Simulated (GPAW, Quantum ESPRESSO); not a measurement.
Consider Be2B (Fm-3m).

```xyz
3
Lattice="0.0000 2.3350 2.3350 2.3350 0.0000 2.3350 2.3350 2.3350 0.0000" Properties=species:S:1:pos:R:3 pbc="T T T"
B     0.0000    0.0000    0.0000
Be    3.5025    3.5025    3.5025
Be    1.1675    1.1675    1.1675
```

Absorber: atom 1, with 8 Be at 2.02 Å (cubic, site symmetry m-3m). Method: Quantum ESPRESSO XSpectra, LDA, excited-electron core hole (neutral cell), 24-atom cell with 6.6 Å between holes, 6×6×6 k points, dipole transitions, Lorentzian half width 0.3 eV up to 4 eV, rising linearly to 2.5 eV at 25 eV.

Predict the near-edge structure at the B K edge.

Main maxima up to 24 eV above the zero (height): 0.5 eV (0.64), 6.2 eV (1.29) and 11.9 eV (1.81). A K edge sees empty p states on the absorber. The total-energy difference is 189.00 eV. One term is added: -5.56 eV, since the hole is spin-paired here and a spin-polarised one costs that much less in the free atom (computed apart). The photon energy is then 183.44 eV. The functional leaves an error in such absolute values: in the free atom LDA prices this hole 2.2 eV below PBE (computed apart), and PBE is itself good to a few eV.

The B K spectrum (energy from the energy zero of the input (xe0, at the border of filled and empty states); intensity scaled to a mean of 1 over the first 20 eV; the points at xe0, where the cut of filled states can leave a spike, are interpolated):

| E (eV) | intensity |
| --- | --- |
| -2.0 | 0.03 |
| -1.5 | 0.04 |
| -1.0 | 0.07 |
| -0.5 | 0.14 |
| 0.0 | 0.44 |
| 0.5 | 0.63 |
| 1.0 | 0.54 |
| 1.5 | 0.47 |
| 2.0 | 0.33 |
| 2.5 | 0.17 |
| 3.0 | 0.12 |
| 3.5 | 0.14 |
| 4.0 | 0.22 |
| 4.5 | 0.42 |
| 5.0 | 0.73 |
| 5.5 | 1.01 |
| 6.0 | 1.24 |
| 6.5 | 1.22 |
| 7.0 | 1.12 |
| 7.5 | 1.24 |
| 8.0 | 1.34 |
| 8.5 | 1.35 |
| 9.0 | 1.42 |
| 9.5 | 1.61 |
| 10.0 | 1.75 |
| 10.5 | 1.79 |
| 11.0 | 1.79 |
| 11.5 | 1.80 |
| 12.0 | 1.80 |
| 12.5 | 1.72 |
| 13.0 | 1.60 |
| 13.5 | 1.47 |
| 14.0 | 1.35 |
| 14.5 | 1.22 |
| 15.0 | 1.11 |
| 15.5 | 1.00 |
| 16.0 | 0.91 |
| 16.5 | 0.84 |
| 17.0 | 0.78 |
| 17.5 | 0.71 |
| 18.0 | 0.67 |
| 18.5 | 0.64 |
| 19.0 | 0.62 |
| 19.5 | 0.61 |
| 20.0 | 0.58 |
| 20.5 | 0.55 |
| 21.0 | 0.53 |
| 21.5 | 0.53 |
| 22.0 | 0.53 |
| 22.5 | 0.55 |
| 23.0 | 0.57 |
| 23.5 | 0.58 |
| 24.0 | 0.59 |
| 24.5 | 0.59 |
| 25.0 | 0.58 |
| 25.5 | 0.57 |
| 26.0 | 0.56 |
| 26.5 | 0.54 |
| 27.0 | 0.53 |
| 27.5 | 0.51 |
| 28.0 | 0.50 |
| 28.5 | 0.49 |
| 29.0 | 0.48 |
| 29.5 | 0.49 |
| 30.0 | 0.50 |
| 30.5 | 0.51 |
| 31.0 | 0.53 |
| 31.5 | 0.55 |
| 32.0 | 0.57 |

Lifetime broadening is put in by hand, and intensities beyond about 20 eV depend on it and on the partial waves; weight that the partial waves miss at high energy is lost. The structure is a published determination, not relaxed.

Run times and hardware (LDA, Be2B, cutoff 57 Ry), on shared hosts:

| program | run | atoms | k-mesh | core hole | hardware | wall time |
| --- | --- | --- | --- | --- | --- | --- |
| Quantum ESPRESSO's pw.x | SCF | 3 | 10×10×10 | – | 4 MPI ranks of Arm Neoverse V1 | 3.3 s |
| Quantum ESPRESSO's pw.x | SCF | 24 | 5×5×5 | XCH | 4 MPI ranks of Arm Neoverse V1 | 81 s |
| Quantum ESPRESSO's xspectra.x | a stored spectrum broadened anew | 24 | 6×6×6 | XCH | 1 thread of Arm Neoverse V1 | 3 s |

Each time is that of one step. Some steps read the files of earlier runs, which need not all be listed here.

[Banner, clock and machine lines of the logs are left out without a mark of their own.]

[Logs are printed without paths, hosts, clocks, repeated set-up lines and the standing remarks that a program may print on its own settings, such as how far it seeks lower states.]

[Hosts, paths, dates, database ids (printed as entryN), source tags and the programs' standing remarks are cut or masked in the printed files.]

[Lists of maxima count a maximum above −3 eV only where it reaches 4 % of the highest in the window and stands out from its surroundings by 2 % of it (1.5 % where it reaches 55 %); shoulders and weaker maxima are passed over, and of the rest the first, up to two pre-edge ones and the few strongest are named.]

[This study's Quantum ESPRESSO runs used version 7.5.]
